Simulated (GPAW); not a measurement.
# O K ELNES/XANES of LiTiO2 (R3m) from DFT, part 2 of 3

Wanted: the O K-edge spectrum of LiTiO2 (R3m), site by site, with its photon-energy scale.

GPAW 26.7.0; X-ray absorption from dipole matrix elements to empty bands, plane-wave PAW LDA.

So far. Step 4 (Spectrum without a core hole, O atom 3): Main maxima below 24 eV (height): 0.8 eV (1.19), 3.3 eV (2.54), 5.7 eV (1.71), 10.2 eV (1.77), 12.0 eV (1.74) and 23.5 eV (0.53). 

### Step 6. Spectrum with XCH, O atom 2

The holes are 6.9 Å apart. In GPAW the data set carries the hole's charge, so charge=0 means a charged cell and charge=-1 a neutral one. The excited electron is kept in the cell, where it fills the lowest empty states and screens the hole. After the field has converged, empty bands are computed with the density fixed and the dipole matrix elements are summed.

File xas.py:

```python
import numpy as np
from ase import Atoms
from ase.parallel import parprint, paropen
from gpaw import GPAW, PW, FermiDirac, Mixer, MixerDif, setup_paths
from gpaw.test import gen
setup_paths.insert(0, '.')
gen('O', name='fch1s', xcname='LDA', corehole=(1, 0, 1), write_xml=True)
from gpaw.mpi import world
world.barrier()

atoms = Atoms('Ti7O14Li7',
    cell=[[4.37613844, -0.84218824, -5.22609084],
     [-2.91742563, -3.36875294, -5.22609084],
     [-1.45871281, 4.21094118, -5.22609084]],
    scaled_positions=[[0.998744, 0.998744, 0.998744],
     [0.14160114, 0.57017257, 0.28445829],
     [0.57017257, 0.28445829, 0.14160114],
     [0.28445829, 0.14160114, 0.57017257],
     [0.71302971, 0.85588686, 0.42731543],
     [0.42731543, 0.71302971, 0.85588686],
     [0.85588686, 0.42731543, 0.71302971],
     [0.588551, 0.588551, 0.588551],
     [0.73140814, 0.15997957, 0.87426529],
     [0.15997957, 0.87426529, 0.73140814],
     [0.87426529, 0.73140814, 0.15997957],
     [0.30283671, 0.44569386, 0.01712243],
     [0.01712243, 0.30283671, 0.44569386],
     [0.44569386, 0.01712243, 0.30283671],
     [0.407353, 0.407353, 0.407353],
     [0.55021014, 0.97878157, 0.69306729],
     [0.97878157, 0.69306729, 0.55021014],
     [0.69306729, 0.55021014, 0.97878157],
     [0.12163871, 0.26449586, 0.83592443],
     [0.83592443, 0.12163871, 0.26449586],
     [0.26449586, 0.83592443, 0.12163871],
     [0.172018, 0.172018, 0.172018],
     [0.31487514, 0.74344657, 0.45773229],
     [0.74344657, 0.45773229, 0.31487514],
     [0.45773229, 0.31487514, 0.74344657],
     [0.88630371, 0.02916086, 0.60058943],
     [0.60058943, 0.88630371, 0.02916086],
     [0.02916086, 0.60058943, 0.88630371]],
    pbc=True)
atoms.calc = calc = GPAW(legacy_gpaw=True, mode=PW(500), xc='LDA', setups={7: 'fch1s'},
    kpts={'size': (3, 3, 3), 'gamma': True}, occupations=FermiDirac(0.1),
    charge=-1, mixer=Mixer(0.1, 5, 50), maxiter=150,
    convergence={'density': 0.0001}, txt='scf.txt')
energy = atoms.get_potential_energy() + calc.get_reference_energy()
ef = calc.get_fermi_level()
out = dict(energy=energy, fermi=ef, forces=atoms.get_forces().tolist())
parprint(f'all-electron energy {energy:.4f} eV, Fermi level {ef:.4f} eV')
ev = np.array([[calc.get_eigenvalues(k, s) for k in range(len(calc.get_ibz_k_points()))] for s in range(calc.get_number_of_spins())])
out['homo'], out['lumo'], out['counts'] = ev[ev < ef].max(), ev[ev > ef].min(), sorted(set((ev < ef).sum((0, 2)).tolist()))
out['filled'] = (ev[:, 0] < ef).sum(1).tolist()

from ase.units import Ha
from gpaw.xas import dipole_matrix_elements
nb = int(calc.get_number_of_electrons() / 2) + 198
top, nb = nb, nb + 8 + nb // 12
nscf = calc.fixed_density(kpts={'size': (4, 4, 4), 'gamma': True}, nbands=nb,
    convergence={'bands': top, 'eigenstates': 1e-5}, maxiter=60, txt='nscf.txt')
cell = atoms.cell.array
ops = [cell.T @ U.T @ np.linalg.inv(cell.T) for U in nscf.wfs.kd.symmetry.op_scc]
E = np.arange(-6, 34, 0.1)
fwhm = np.interp(E, [4, 25], [0.9, 3.5])
Y, X, zero, highest = 0, 0, 1e9, 1e9
for spin in range(nscf.get_number_of_spins()):
    wfs = nscf.wfs
    A = dipole_matrix_elements(wfs.setups[7])
    eps = np.zeros((wfs.kd.nibzkpts, nb))
    d = np.zeros((3, A.shape[1], wfs.kd.nibzkpts, nb), complex)
    for kpt in wfs.kpt_u:
        if kpt.s == spin and 7 in kpt.P_ani:
            eps[kpt.k] = kpt.eps_n * Ha
            d[:, :, kpt.k] = (kpt.weight * wfs.nspins / 2) ** 0.5 * np.inner(A, kpt.P_ani[7])
    world.sum(eps)
    world.sum(d)
    T = np.einsum('amkn,bmkn->abkn', d, d.conj()).real
    T = sum(np.einsum('ai,ijkn,bj->abkn', R, T, R) for R in ops) / len(ops)
    empty = eps > ef
    zero, highest = min(zero, eps[empty].min()), min(highest, eps[:, top - 1].min())
    lines = [(eps, T, empty)] if spin == 0 else lines + [(eps, T, empty)]
for eps, T, empty in lines:
    f = np.einsum('aakn->akn', T).reshape(3, -1)
    x = eps.ravel() - zero
    w = np.interp(x, E, fwhm) / 2.35482
    g = np.exp(-0.5 * ((E[:, None] - x) / w) ** 2) / (w * (2 * np.pi) ** 0.5)
    Y = Y + (f * empty.ravel()) @ g.T
    X = X + (f * ~empty.ravel()) @ g.T
out.update(E=E.round(2).tolist(), xas=Y.tolist(), xes=X.tolist(), zero=zero, valid=highest - zero, nk=len(eps), nb=nb)
for i in range(0, len(E), 10):
    parprint(f'{E[i]:7.2f}', *(f'{v:10.3e}' for v in Y[:, i]))
import json
with paropen('out.json', 'w') as f:
    json.dump(out, f)
```

The run is started by

```sh
> OMP_NUM_THREADS=1 mpirun -n 4 gpaw python xas.py
```

The job ended after 12 min (4 MPI ranks of Arm Neoverse V2, shared host; peak memory 1 GiB; 48 min of CPU time).

The O K spectrum, O atom 2, excited-electron core hole (neutral cell) (energy from the lowest empty level; intensity scaled to a mean of 1 over the first 20 eV; polarised curves are means over the symmetry-equivalent atoms):

| E (eV) | isotropic | ε ⊥ c | ε ∥ c |
| --- | --- | --- | --- |
| -2.00 | 0.00 | 0.00 | 0.00 |
| -1.25 | 0.00 | 0.00 | 0.00 |
| -0.50 | 0.13 | 0.14 | 0.12 |
| 0.25 | 0.90 | 0.86 | 0.98 |
| 1.00 | 1.15 | 1.17 | 1.12 |
| 1.75 | 1.00 | 1.25 | 0.50 |
| 2.50 | 1.47 | 1.71 | 0.99 |
| 3.25 | 1.65 | 1.74 | 1.45 |
| 4.00 | 0.58 | 0.43 | 0.87 |
| 4.75 | 1.28 | 1.15 | 1.54 |
| 5.50 | 1.40 | 1.36 | 1.49 |
| 6.25 | 0.65 | 0.64 | 0.68 |
| 7.00 | 1.06 | 1.16 | 0.85 |
| 7.75 | 1.49 | 1.62 | 1.21 |
| 8.50 | 1.33 | 1.22 | 1.53 |
| 9.25 | 1.39 | 1.23 | 1.72 |
| 10.00 | 1.64 | 1.57 | 1.79 |
| 10.75 | 1.98 | 1.85 | 2.23 |
| 11.50 | 1.90 | 1.87 | 1.97 |
| 12.25 | 1.49 | 1.62 | 1.22 |
| 13.00 | 1.04 | 1.14 | 0.83 |
| 13.75 | 0.58 | 0.57 | 0.61 |
| 14.50 | 0.31 | 0.25 | 0.44 |
| 15.25 | 0.21 | 0.16 | 0.31 |
| 16.00 | 0.22 | 0.20 | 0.25 |
| 16.75 | 0.32 | 0.34 | 0.27 |
| 17.50 | 0.43 | 0.48 | 0.34 |
| 18.25 | 0.47 | 0.52 | 0.38 |
| 19.00 | 0.45 | 0.48 | 0.37 |
| 19.75 | 0.42 | 0.46 | 0.34 |
| 20.50 | 0.44 | 0.49 | 0.33 |
| 21.25 | 0.49 | 0.54 | 0.38 |
| 22.00 | 0.54 | 0.58 | 0.47 |
| 22.75 | 0.58 | 0.58 | 0.59 |
| 23.50 | 0.60 | 0.54 | 0.70 |
| 24.25 | 0.60 | 0.50 | 0.79 |
| 25.00 | 0.60 | 0.47 | 0.86 |
| 25.75 | 0.62 | 0.47 | 0.90 |
| 26.50 | 0.66 | 0.54 | 0.90 |
| 27.25 | 0.77 | 0.70 | 0.91 |
| 28.00 | 0.96 | 0.97 | 0.95 |
| 28.75 | 1.23 | 1.33 | 1.04 |
| 29.50 | 1.51 | 1.69 | 1.15 |
| 30.25 | 1.71 | 1.94 | 1.24 |
| 31.00 | 1.76 | 2.00 | 1.28 |
| 31.75 | 1.67 | 1.86 | 1.29 |

Main maxima below 24 eV (height): 0.9 eV (1.16), 2.9 eV (2.00), 5.2 eV (1.62), 7.8 eV (1.49), 11.0 eV (2.02) and 18.2 eV (0.47). 

The total-energy difference is 535.05 eV. One term is added: -8.83 eV, since the hole is spin-paired here and a spin-polarised one costs that much less in the free atom (computed apart). The photon energy is then 526.22 eV. The functional leaves an error in such absolute values: in the free atom LDA prices this hole 4.1 eV below PBE (computed apart), and PBE is itself good to a few eV.

### Step 7. Spectrum with XCH, O atom 3

The holes are 6.9 Å apart. The excited electron is kept in the cell, where it fills the lowest empty states and screens the hole. After the field has converged, empty bands are computed with the density fixed and the dipole matrix elements are summed.

Changes to xas.py since step 6:

```diff
@@ -43,3 +43,3 @@
     pbc=True)
-atoms.calc = calc = GPAW(legacy_gpaw=True, mode=PW(500), xc='LDA', setups={7: 'fch1s'},
+atoms.calc = calc = GPAW(legacy_gpaw=True, mode=PW(500), xc='LDA', setups={14: 'fch1s'},
     kpts={'size': (3, 3, 3), 'gamma': True}, occupations=FermiDirac(0.1),
@@ -68,3 +68,3 @@
     wfs = nscf.wfs
-    A = dipole_matrix_elements(wfs.setups[7])
+    A = dipole_matrix_elements(wfs.setups[14])
     eps = np.zeros((wfs.kd.nibzkpts, nb))
@@ -72,5 +72,5 @@
     for kpt in wfs.kpt_u:
-        if kpt.s == spin and 7 in kpt.P_ani:
+        if kpt.s == spin and 14 in kpt.P_ani:
             eps[kpt.k] = kpt.eps_n * Ha
-            d[:, :, kpt.k] = (kpt.weight * wfs.nspins / 2) ** 0.5 * np.inner(A, kpt.P_ani[7])
+            d[:, :, kpt.k] = (kpt.weight * wfs.nspins / 2) ** 0.5 * np.inner(A, kpt.P_ani[14])
     world.sum(eps)
```

The job ended after 12 min (4 MPI ranks; peak memory 1 GiB; 49 min of CPU time).

The O K spectrum, O atom 3, excited-electron core hole (neutral cell) (energy from the lowest empty level; intensity scaled to a mean of 1 over the first 20 eV; polarised curves are means over the symmetry-equivalent atoms):

| E (eV) | isotropic | ε ⊥ c | ε ∥ c |
| --- | --- | --- | --- |
| -2.00 | 0.00 | 0.00 | 0.00 |
| -1.25 | 0.00 | 0.00 | 0.00 |
| -0.50 | 0.13 | 0.13 | 0.13 |
| 0.25 | 0.89 | 0.80 | 1.06 |
| 1.00 | 1.11 | 1.09 | 1.15 |
| 1.75 | 1.00 | 1.28 | 0.46 |
| 2.50 | 1.61 | 1.98 | 0.86 |
| 3.25 | 1.97 | 2.02 | 1.86 |
| 4.00 | 0.70 | 0.53 | 1.04 |
| 4.75 | 1.56 | 1.41 | 1.88 |
| 5.50 | 1.49 | 1.31 | 1.84 |
| 6.25 | 0.59 | 0.50 | 0.78 |
| 7.00 | 0.77 | 0.75 | 0.82 |
| 7.75 | 1.11 | 1.14 | 1.05 |
| 8.50 | 1.50 | 1.55 | 1.42 |
| 9.25 | 2.07 | 2.22 | 1.76 |
| 10.00 | 1.74 | 1.84 | 1.52 |
| 10.75 | 1.37 | 1.30 | 1.50 |
| 11.50 | 1.35 | 1.23 | 1.59 |
| 12.25 | 1.14 | 1.03 | 1.37 |
| 13.00 | 0.92 | 0.84 | 1.10 |
| 13.75 | 0.67 | 0.63 | 0.76 |
| 14.50 | 0.44 | 0.44 | 0.45 |
| 15.25 | 0.31 | 0.33 | 0.26 |
| 16.00 | 0.27 | 0.32 | 0.17 |
| 16.75 | 0.32 | 0.40 | 0.16 |
| 17.50 | 0.42 | 0.53 | 0.21 |
| 18.25 | 0.48 | 0.58 | 0.29 |
| 19.00 | 0.49 | 0.56 | 0.36 |
| 19.75 | 0.49 | 0.54 | 0.40 |
| 20.50 | 0.52 | 0.56 | 0.44 |
| 21.25 | 0.58 | 0.62 | 0.50 |
| 22.00 | 0.66 | 0.68 | 0.61 |
| 22.75 | 0.71 | 0.70 | 0.72 |
| 23.50 | 0.71 | 0.66 | 0.81 |
| 24.25 | 0.68 | 0.60 | 0.85 |
| 25.00 | 0.65 | 0.56 | 0.85 |
| 25.75 | 0.64 | 0.55 | 0.83 |
| 26.50 | 0.67 | 0.59 | 0.83 |
| 27.25 | 0.76 | 0.70 | 0.89 |
| 28.00 | 0.93 | 0.88 | 1.02 |
| 28.75 | 1.16 | 1.15 | 1.18 |
| 29.50 | 1.42 | 1.47 | 1.31 |
| 30.25 | 1.64 | 1.77 | 1.37 |
| 31.00 | 1.76 | 1.95 | 1.37 |
| 31.75 | 1.77 | 1.98 | 1.35 |

Main maxima below 24 eV (height): 0.8 eV (1.12), 3.0 eV (2.31), 5.1 eV (1.85), 9.4 eV (2.08) and 23.2 eV (0.71). 

The total-energy difference is 534.87 eV. With the free-atom term of -8.83 eV for this edge, the photon energy is 526.04 eV.

### Step 8. Supercell without a hole, the energy reference

The cell and mesh change for the next run, so it gets a reference energy of its own.

File scf.py:

```python
import numpy as np
from ase import Atoms
from ase.parallel import parprint, paropen
from gpaw import GPAW, PW, FermiDirac, Mixer, MixerDif, setup_paths
from gpaw.test import gen
setup_paths.insert(0, '.')
gen('O', name='nch1s', xcname='LDA', corehole=(1, 0, 0), write_xml=True)
from gpaw.mpi import world
world.barrier()

atoms = Atoms('Ti2O4Li2',
    cell=[[-2.91742563, 0, 0],
     [1.45871281, -2.52656471, 0],
     [1.45871281, -0.84218824, 10.45218167]],
    scaled_positions=[[0.000628, 0.999372, 0.001884],
     [0.500628, 0.499372, 0.501884],
     [0.2057245, 0.7942755, 0.6171735],
     [0.7057245, 0.2942755, 0.1171735],
     [0.2963235, 0.7036765, 0.8889705],
     [0.7963235, 0.2036765, 0.3889705],
     [0.413991, 0.586009, 0.241973],
     [0.913991, 0.086009, 0.741973]],
    pbc=True)
atoms.calc = calc = GPAW(legacy_gpaw=True, mode=PW(500), xc='LDA', setups={2: 'nch1s'},
    kpts={'size': (6, 6, 6), 'gamma': True}, occupations=FermiDirac(0.1),
    charge=0, mixer=Mixer(0.1, 5, 50), maxiter=150,
    convergence={'density': 0.0001}, txt='scf.txt')
energy = atoms.get_potential_energy() + calc.get_reference_energy()
ef = calc.get_fermi_level()
out = dict(energy=energy, fermi=ef, forces=atoms.get_forces().tolist())
parprint(f'all-electron energy {energy:.4f} eV, Fermi level {ef:.4f} eV')
ev = np.array([[calc.get_eigenvalues(k, s) for k in range(len(calc.get_ibz_k_points()))] for s in range(calc.get_number_of_spins())])
out['homo'], out['lumo'], out['counts'] = ev[ev < ef].max(), ev[ev > ef].min(), sorted(set((ev < ef).sum((0, 2)).tolist()))
out['filled'] = (ev[:, 0] < ef).sum(1).tolist()
import json
with paropen('out.json', 'w') as f:
    json.dump(out, f)
```

The run is started by

```sh
> OMP_NUM_THREADS=1 mpirun -n 4 gpaw python scf.py
```

Wall time 37 s (4 MPI ranks); peak memory 0.26 GiB; 2.5 min of CPU time.

### Step 9. Spectrum with XCH, O atom 2

A smaller cell brings the holes closer; here they are 2.9 Å apart.

Changed against the first core-hole run: supercell atoms from 28 to 8; the field's mesh follows (3×3×3 to 6×6×6).

File xas.py:

```python
import numpy as np
from ase import Atoms
from ase.parallel import parprint, paropen
from gpaw import GPAW, PW, FermiDirac, Mixer, MixerDif, setup_paths
from gpaw.test import gen
setup_paths.insert(0, '.')
gen('O', name='fch1s', xcname='LDA', corehole=(1, 0, 1), write_xml=True)
from gpaw.mpi import world
world.barrier()

atoms = Atoms('Ti2O4Li2',
    cell=[[-2.91742563, 0, 0],
     [1.45871281, -2.52656471, 0],
     [1.45871281, -0.84218824, 10.45218167]],
    scaled_positions=[[0.000628, 0.999372, 0.001884],
     [0.500628, 0.499372, 0.501884],
     [0.2057245, 0.7942755, 0.6171735],
     [0.7057245, 0.2942755, 0.1171735],
     [0.2963235, 0.7036765, 0.8889705],
     [0.7963235, 0.2036765, 0.3889705],
     [0.413991, 0.586009, 0.241973],
     [0.913991, 0.086009, 0.741973]],
    pbc=True)
atoms.calc = calc = GPAW(legacy_gpaw=True, mode=PW(500), xc='LDA', setups={2: 'fch1s'},
    kpts={'size': (6, 6, 6), 'gamma': True}, occupations=FermiDirac(0.1),
    charge=-1, mixer=Mixer(0.1, 5, 50), maxiter=150,
    convergence={'density': 0.0001}, txt='scf.txt')
energy = atoms.get_potential_energy() + calc.get_reference_energy()
ef = calc.get_fermi_level()
out = dict(energy=energy, fermi=ef, forces=atoms.get_forces().tolist())
parprint(f'all-electron energy {energy:.4f} eV, Fermi level {ef:.4f} eV')
ev = np.array([[calc.get_eigenvalues(k, s) for k in range(len(calc.get_ibz_k_points()))] for s in range(calc.get_number_of_spins())])
out['homo'], out['lumo'], out['counts'] = ev[ev < ef].max(), ev[ev > ef].min(), sorted(set((ev < ef).sum((0, 2)).tolist()))
out['filled'] = (ev[:, 0] < ef).sum(1).tolist()

from ase.units import Ha
from gpaw.xas import dipole_matrix_elements
nb = int(calc.get_number_of_electrons() / 2) + 59
top, nb = nb, nb + 8 + nb // 12
nscf = calc.fixed_density(kpts={'size': (8, 8, 8), 'gamma': True}, nbands=nb,
    convergence={'bands': top, 'eigenstates': 1e-5}, maxiter=60, txt='nscf.txt')
cell = atoms.cell.array
ops = [cell.T @ U.T @ np.linalg.inv(cell.T) for U in nscf.wfs.kd.symmetry.op_scc]
E = np.arange(-6, 34, 0.1)
fwhm = np.interp(E, [4, 25], [0.9, 3.5])
Y, X, zero, highest = 0, 0, 1e9, 1e9
for spin in range(nscf.get_number_of_spins()):
    wfs = nscf.wfs
    A = dipole_matrix_elements(wfs.setups[2])
    eps = np.zeros((wfs.kd.nibzkpts, nb))
    d = np.zeros((3, A.shape[1], wfs.kd.nibzkpts, nb), complex)
    for kpt in wfs.kpt_u:
        if kpt.s == spin and 2 in kpt.P_ani:
            eps[kpt.k] = kpt.eps_n * Ha
            d[:, :, kpt.k] = (kpt.weight * wfs.nspins / 2) ** 0.5 * np.inner(A, kpt.P_ani[2])
    world.sum(eps)
    world.sum(d)
    T = np.einsum('amkn,bmkn->abkn', d, d.conj()).real
    T = sum(np.einsum('ai,ijkn,bj->abkn', R, T, R) for R in ops) / len(ops)
    empty = eps > ef
    zero, highest = min(zero, eps[empty].min()), min(highest, eps[:, top - 1].min())
    lines = [(eps, T, empty)] if spin == 0 else lines + [(eps, T, empty)]
for eps, T, empty in lines:
    f = np.einsum('aakn->akn', T).reshape(3, -1)
    x = eps.ravel() - zero
    w = np.interp(x, E, fwhm) / 2.35482
    g = np.exp(-0.5 * ((E[:, None] - x) / w) ** 2) / (w * (2 * np.pi) ** 0.5)
    Y = Y + (f * empty.ravel()) @ g.T
    X = X + (f * ~empty.ravel()) @ g.T
out.update(E=E.round(2).tolist(), xas=Y.tolist(), xes=X.tolist(), zero=zero, valid=highest - zero, nk=len(eps), nb=nb)
for i in range(0, len(E), 10):
    parprint(f'{E[i]:7.2f}', *(f'{v:10.3e}' for v in Y[:, i]))
import json
with paropen('out.json', 'w') as f:
    json.dump(out, f)
```

The run is started by

```sh
> OMP_NUM_THREADS=1 mpirun -n 4 gpaw python xas.py
```

The job ended after 3.6 min (4 MPI ranks; peak memory 0.68 GiB).

These settings depart from the first run's and aren't meant as converged.

Against the first run the r.m.s. difference is 41 %. Another feature, at 3.1 eV (2.17), becomes the highest below 16 eV; the one at 11.0 eV (2.02) is now at 9.6 eV (2.09).

| E (eV) | first run | this run |
| --- | --- | --- |
| -2.0 | 0.00 | 0.00 |
| -0.5 | 0.13 | 0.09 |
| 1.0 | 1.15 | 1.67 |
| 2.5 | 1.47 | 1.41 |
| 4.0 | 0.58 | 1.42 |
| 5.5 | 1.40 | 0.94 |
| 7.0 | 1.06 | 1.28 |
| 8.5 | 1.33 | 1.37 |
| 10.0 | 1.64 | 2.02 |
| 11.5 | 1.90 | 1.00 |
| 13.0 | 1.04 | 0.33 |
| 14.5 | 0.31 | 0.25 |
| 16.0 | 0.22 | 0.42 |
| 17.5 | 0.43 | 0.53 |
| 19.0 | 0.45 | 0.45 |
| 20.5 | 0.44 | 0.51 |
| 22.0 | 0.54 | 0.56 |
| 23.5 | 0.60 | 0.59 |
| 25.0 | 0.60 | 0.67 |
| 26.5 | 0.66 | 0.94 |
| 28.0 | 0.96 | 1.44 |
| 29.5 | 1.51 | 1.75 |
| 31.0 | 1.76 | 1.46 |

### Step 10. Reference energy of the supercell

The cell, mesh and cutoff change for the next run, so it gets a reference energy of its own.

File scf.py:

```python
import numpy as np
from ase import Atoms
from ase.parallel import parprint, paropen
from gpaw import GPAW, PW, FermiDirac, Mixer, MixerDif, setup_paths
from gpaw.test import gen
setup_paths.insert(0, '.')
gen('O', name='nch1s', xcname='LDA', corehole=(1, 0, 0), write_xml=True)
from gpaw.mpi import world
world.barrier()

atoms = Atoms('Ti7O14Li7',
    cell=[[4.37613844, -0.84218824, -5.22609084],
     [-2.91742563, -3.36875294, -5.22609084],
     [-1.45871281, 4.21094118, -5.22609084]],
    scaled_positions=[[0.998744, 0.998744, 0.998744],
     [0.14160114, 0.57017257, 0.28445829],
     [0.57017257, 0.28445829, 0.14160114],
     [0.28445829, 0.14160114, 0.57017257],
     [0.71302971, 0.85588686, 0.42731543],
     [0.42731543, 0.71302971, 0.85588686],
     [0.85588686, 0.42731543, 0.71302971],
     [0.588551, 0.588551, 0.588551],
     [0.73140814, 0.15997957, 0.87426529],
     [0.15997957, 0.87426529, 0.73140814],
     [0.87426529, 0.73140814, 0.15997957],
     [0.30283671, 0.44569386, 0.01712243],
     [0.01712243, 0.30283671, 0.44569386],
     [0.44569386, 0.01712243, 0.30283671],
     [0.407353, 0.407353, 0.407353],
     [0.55021014, 0.97878157, 0.69306729],
     [0.97878157, 0.69306729, 0.55021014],
     [0.69306729, 0.55021014, 0.97878157],
     [0.12163871, 0.26449586, 0.83592443],
     [0.83592443, 0.12163871, 0.26449586],
     [0.26449586, 0.83592443, 0.12163871],
     [0.172018, 0.172018, 0.172018],
     [0.31487514, 0.74344657, 0.45773229],
     [0.74344657, 0.45773229, 0.31487514],
     [0.45773229, 0.31487514, 0.74344657],
     [0.88630371, 0.02916086, 0.60058943],
     [0.60058943, 0.88630371, 0.02916086],
     [0.02916086, 0.60058943, 0.88630371]],
    pbc=True)
atoms.calc = calc = GPAW(legacy_gpaw=True, mode=PW(120), xc='LDA', setups={7: 'nch1s'},
    kpts={'size': (3, 3, 3), 'gamma': True}, occupations=FermiDirac(0.1),
    charge=0, mixer=Mixer(0.1, 5, 50), maxiter=150,
    convergence={'density': 0.0001}, txt='scf.txt')
energy = atoms.get_potential_energy() + calc.get_reference_energy()
ef = calc.get_fermi_level()
out = dict(energy=energy, fermi=ef, forces=atoms.get_forces().tolist())
parprint(f'all-electron energy {energy:.4f} eV, Fermi level {ef:.4f} eV')
ev = np.array([[calc.get_eigenvalues(k, s) for k in range(len(calc.get_ibz_k_points()))] for s in range(calc.get_number_of_spins())])
out['homo'], out['lumo'], out['counts'] = ev[ev < ef].max(), ev[ev > ef].min(), sorted(set((ev < ef).sum((0, 2)).tolist()))
out['filled'] = (ev[:, 0] < ef).sum(1).tolist()
import json
with paropen('out.json', 'w') as f:
    json.dump(out, f)
```

The run is started by

```sh
> OMP_NUM_THREADS=1 mpirun -n 4 gpaw python scf.py
```

Run time: 24 s. Hardware: 4 MPI ranks; peak memory 0.24 GiB.

The run finished; it serves as a test, and its numbers are not taken as the result.

[end of part 2 of 3]

[Logs are printed without paths, hosts, clocks, repeated set-up lines and the standing remarks that a program may print on its own settings, such as how far it seeks lower states.]

[Hosts, paths, dates, database ids (printed as entryN), source tags and the programs' standing remarks are cut or masked in the printed files.]

[Lists of maxima count a maximum above −3 eV only where it reaches 4 % of the highest in the window and stands out from its surroundings by 2 % of it (1.5 % where it reaches 55 %); shoulders and weaker maxima are passed over, and of the rest the first, up to two pre-edge ones and the few strongest are named.]
